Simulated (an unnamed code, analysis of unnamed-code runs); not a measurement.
# Moving an added electron between Ti sites in Sr3Ti2O7 (I4/mmm), part 3 of 3

Question: does an added electron stay on the Ti atom where it is started in Sr3Ti2O7 (I4/mmm), and if so, how high is the barrier for a hop to another Ti site nearby? Model: a cell of 72 host atoms.

unnamed code; plane-wave PAW DFT, PBEsol+U; relaxation of all atoms of a supercell at fixed charge in a uniform background; PAW set soft_1.

So far. Step 3 (The electron on the first site): The largest changes of the moments are 0.53 μB on Ti17, 0.10 μB on Ti53 and 0.04 μB on Ti29. The largest part sits on the chosen site. Step 4 (The electron on the second site): The largest changes of the moments are 0.53 μB on Ti5, 0.10 μB on Ti41 and 0.04 μB on Ti17. The largest part sits on the chosen site.

### Step 5. Points on the line between the two structures

Level of this step: plane-wave PAW DFT, PBEsol+U; single point of a supercell at fixed charge in a uniform background; PAW set soft_1 (unnamed code).

All atoms move on the straight line between the two relaxed structures, 1.46 amu^1/2 Å long in mass-weighted terms. Each point starts from the state of the point before, once from either end, so that both localised states can be followed; the midpoint is also started with the carrier shared.

Contents of A.x0500/input.yaml:

```yaml
crystal:
  lattice:
    - [0.0, -7.77214401, 0.0]
    - [11.65821601, 0.0, 0.0]
    - [-1.943036, 1.943036, 10.10694577]
  atoms:
    - { symbol: Sr, position: [0.158728, 0.103963, 0.630681] }
    - { symbol: Sr, position: [0.249051, 0.162028, -0.003707] }
[... 2 atom lines left out ...]
    - { symbol: Ti, position: [0.45021, 0.298807, 0.801483] }
[... 7 atom lines left out ...]
    - { symbol: Sr, position: [0.158954, 0.438095, 0.630543] }
[... 3 atom lines left out ...]
    - { symbol: Ti, position: [0.450563, 0.631596, 0.80295], spin: 1.0 }
[... 5 atom lines left out ...]
    - { symbol: O, position: [0.451726, 0.46658, 0.807135] }
[... 25 atom lines left out ...]
    - { symbol: Sr, position: [0.656535, 0.437766, 0.630548] }
    - { symbol: Sr, position: [0.748968, 0.494646, -0.002852] }
[... 21 atom lines left out ...]
    - { symbol: O, position: [0.597425, 0.732231, 0.390535] }
total_charge: -1
basis:
  ecutwfc: 420
  xc_grid: 2
hamiltonian:
  xc: pbesol
  hubbard:
    sites: [{ species: Ti, l: d, u_eff: 5.0 }]
    projectors: ortho-atomic
  pseudopotentials: { kind: paw, paw: { folder: soft_1 }, xc_functional: pbe }
kpoints:
  mp_grid: { grid: [1, 1, 1] }
magnetization:
  spin_polarized: true
  initial_magnetization: 1
  spin_locking: { lock_magnetization: hard }
scf:
  occupations: { method: fermi_dirac, width: 0.01 }
  max_iter: 120
  lower_state_search: "off"
output:
  forces: true
  eigenvalues: true
  eigenstates: { localisation: true }
  write_density: true
  write_potential: true
  volumetric_format: npy
checkpoint:
  read: "../A.x0375.run"
  write: "../A.x0500.run"
  compress: false
  write_wavefunctions: true
  write_every: 100000
```

Run with:

```console
> dft run input.yaml --threads 32 --pin off --max-ram 84787MiB --backend cuda --events-out ev --progress --plain --runs-dir out --max-vram 78GiB
```

Numbers of over 12 decimals in the logs are rounded to 6 here.

What it wrote:

```text
[...]
Warning: checkpoint.read: the run can stay near the saved state's solution: 72 site(s) moved relative to the saved geometry (max |Δs| = 1.222e-3 fractional); [...]
[...]
device memory: the entry about to start is reckoned to put 6.0 GiB on a device that reports 171.6 GiB free (of which the cap on the GPU budget leaves the run 78.0 GiB)
GPU FFT provider: cuFFT
GPU libraries: cuBLAS 13.8.1, cuFFT 12.4.0, cuSOLVER 12.3.2
GPU matrix products: emulated (plane waves: as basis.precision tells), large ones in fixed point in workspaces of 1.00 GiB
Crystal: 72 atoms, lattice volume = 915.784 Å³
Basis set: ecut = 420 eV, 17917 PW (Γ), exchange–correlation on 108×160×144 points (8 copies of the dense FFT grid, shifted against one another)
Bands: 361, of which v1, the nominal top of the filled ones, is band 289 counted from 1 (288 counted from 0)
Symmetry: 1 space group operations
[...]
k-points: 1
[...]
Starting moments: Σ|m| = 1 μB on 1 of 72 sites; this step starts from the density that it was given
[...]
GPU buffer pool allocated for 311040 grid points (all kernels)
GPU transforms: local potential and band sums: pruned to the plane-wave sphere, on 50×80×72
[...]
SCF iter  15: F=-116159.272309 eV  HF=-116159.272309 eV  |Δ(HF+E_count)|=   7.41e-9  Δρ=6.07e-7 (↑6.07e-7 ↓4.30e-7)  dr2=6.63e-9  dr2_m=6.70e-10  M=1.000 μB ∫|m|=1.839 μB  Hψ=4097
SCF 1 converged in 15 iterations: F = -116159.272309 eV  dr2 = 6.63e-9
[...]
SCF converged after 15 iterations
Stability checked in part: among states of this total moment the steps that led to this state did not find it unstable. No probe was made; neither looks for a lower state of another moment (fixed_total_moment; see scf.lower_state_search)
Magnetization: 1.0000 μB (289.0000 up, 288.0000 down)
Absolute magnetization: 1.8343 μB (∫|ρ↑−ρ↓|, with the PAW one-centre terms)
[...]
Per-site moments (μB) at R_I (Å): [(0.000821278, 1.003506), (0.000328193, 1.095112), (-0.000145464, 0.998387), [... 6 left out ...]
Free energy (F): -116159.272309 eV
[...]
Internal energy: -116159.272309 eV  (E = F + TS)
E sigma→0 (E₀):  -116159.272309 eV
Fermi energy:    11.812267 (↑ 11.812278, ↓ 11.000402) eV
[...]
--- Forces (eV/Å), atoms counted from 1 ---
  atom   1  Sr    -0.05402467     0.04346928     0.00807104
  atom   2  Sr    -0.04451673     0.03103174    -0.01172649
  [... 2 atoms left out ...]
  atom   5  Ti    -0.04005742     0.00403506     0.02427808
  [... 1 atom left out ...]
  [... 66 more lines of this table ...]
  max |Σ_I F_I| component: 1.65e-5 eV/Å
--- Band table (eV) ---
[...]
Occupation matrices written to <dir>
```

Wall time 2.9 s (1 × NVIDIA GB200 with 32 threads of Arm Neoverse V2, shared host); peak memory 1.3 GiB; 9.5 s of CPU time.

The column dr2 measures how far the density is from self-consistency, as an energy; F and HF (Harris–Foulkes) agree once it is small.

From eigenstates.tsv, first k-point; energies on the run's zero. The participation number counts the atoms that a state is spread over, of 72; bands count from 0.

```tsv
spin	band	energy (eV)	occupation	participation	largest share on	share
down	282	9.228	1.00	37.3	O12	0.04
down	283	9.249	1.00	18.0	O32	0.11
down	284	9.288	1.00	17.7	O8	0.13
down	285	9.426	1.00	20.9	O20	0.09
down	286	9.450	1.00	21.0	O32	0.09
down	287	9.474	1.00	11.9	O8	0.16
down	288	12.525	0.00	10.9	Ti52	0.12
down	289	12.685	0.00	17.9	Ti40	0.11
down	290	12.701	0.00	20.9	Ti28	0.08
down	291	12.754	0.00	9.6	Ti65	0.17
down	292	12.861	0.00	16.2	Ti4	0.11
up	283	9.258	1.00	18.5	O32	0.11
up	284	9.295	1.00	17.8	O8	0.12
up	285	9.435	1.00	21.2	O20	0.09
up	286	9.460	1.00	21.5	O32	0.09
up	287	9.480	1.00	12.4	O8	0.15
up	288	11.161	1.00	7.5	Ti17	0.23
up	289	12.464	0.00	5.1	Ti5	0.30
up	290	12.531	0.00	10.4	Ti52	0.13
up	291	12.634	0.00	20.4	Ti40	0.08
up	292	12.644	0.00	22.0	Ti28	0.07
up	293	12.813	0.00	14.9	Ti4	0.12
```

Under PBEsol+U (5 eV) at the zone centre alone, the highest filled state is spin up, spread over 7 of 72 atoms, and the lowest empty one, 1.30 eV above it, is spin up, spread over 5 of 72 atoms.

The largest moments in the atoms' spheres: Ti17 0.25, Ti5 0.25, Ti53 0.11, Ti41 0.11, Ti29 0.08, Ti65 0.07 μB.

Free energies from the first end:

```tsv
started from	fraction	energy (eV)	moment change on Ti17 (μB)	on Ti5 (μB)
first site	0	0.000	0.53	0.04
first site	0.125	0.007	0.50	0.06
first site	0.25	0.028	0.46	0.08
first site	0.375	0.056	0.39	0.12
first site	0.5	0.074	0.25	0.25
first site	0.625	0.056	0.13	0.39
second site	0.875	0.008	0.06	0.50
second site	0.75	0.029	0.08	0.46
second site	0.625	0.056	0.13	0.39
second site	0.5	0.074	0.25	0.25
second site	0.375	0.056	0.39	0.12
shared	0.5	0.074	0.25	0.25
second site	1	0.000	0.04	0.53
```

### Step 6. Outcome

```json
{
  "distance of the two sites without the carrier": "3.89 Å"
}
```

What this shows: The highest point of the line lies 0.07 eV above the first end, but there the electron is shared and partly spread further, so this is no barrier of a single pair, which may be higher, and the image-charge term need not cancel. The neutral cell lost symmetry, so the energies belong to that distorted host. No run compares the localised electron with one spread in the band, so its binding is unknown. The program's search for lower electronic states was switched off in all runs, so that each state is followed; none is shown to be the lowest at its structure. No image-charge correction is applied; it nearly cancels along the line while the charge stays localised. Keep in mind: sampling at the zone centre alone can move energies of charged and open-shell states by tenths of an eV or more in cells of this size; the images are only 7.8 Å apart; gap and trapping depend on the U chosen (Ti d 5.0 eV).

[Logs are printed without paths, hosts, clocks, repeated set-up lines and the standing remarks that a program may print on its own settings, such as how far it seeks lower states.]

[Hosts, paths, dates, database ids (printed as entryN), source tags and the programs' standing remarks are cut or masked in the printed files.]
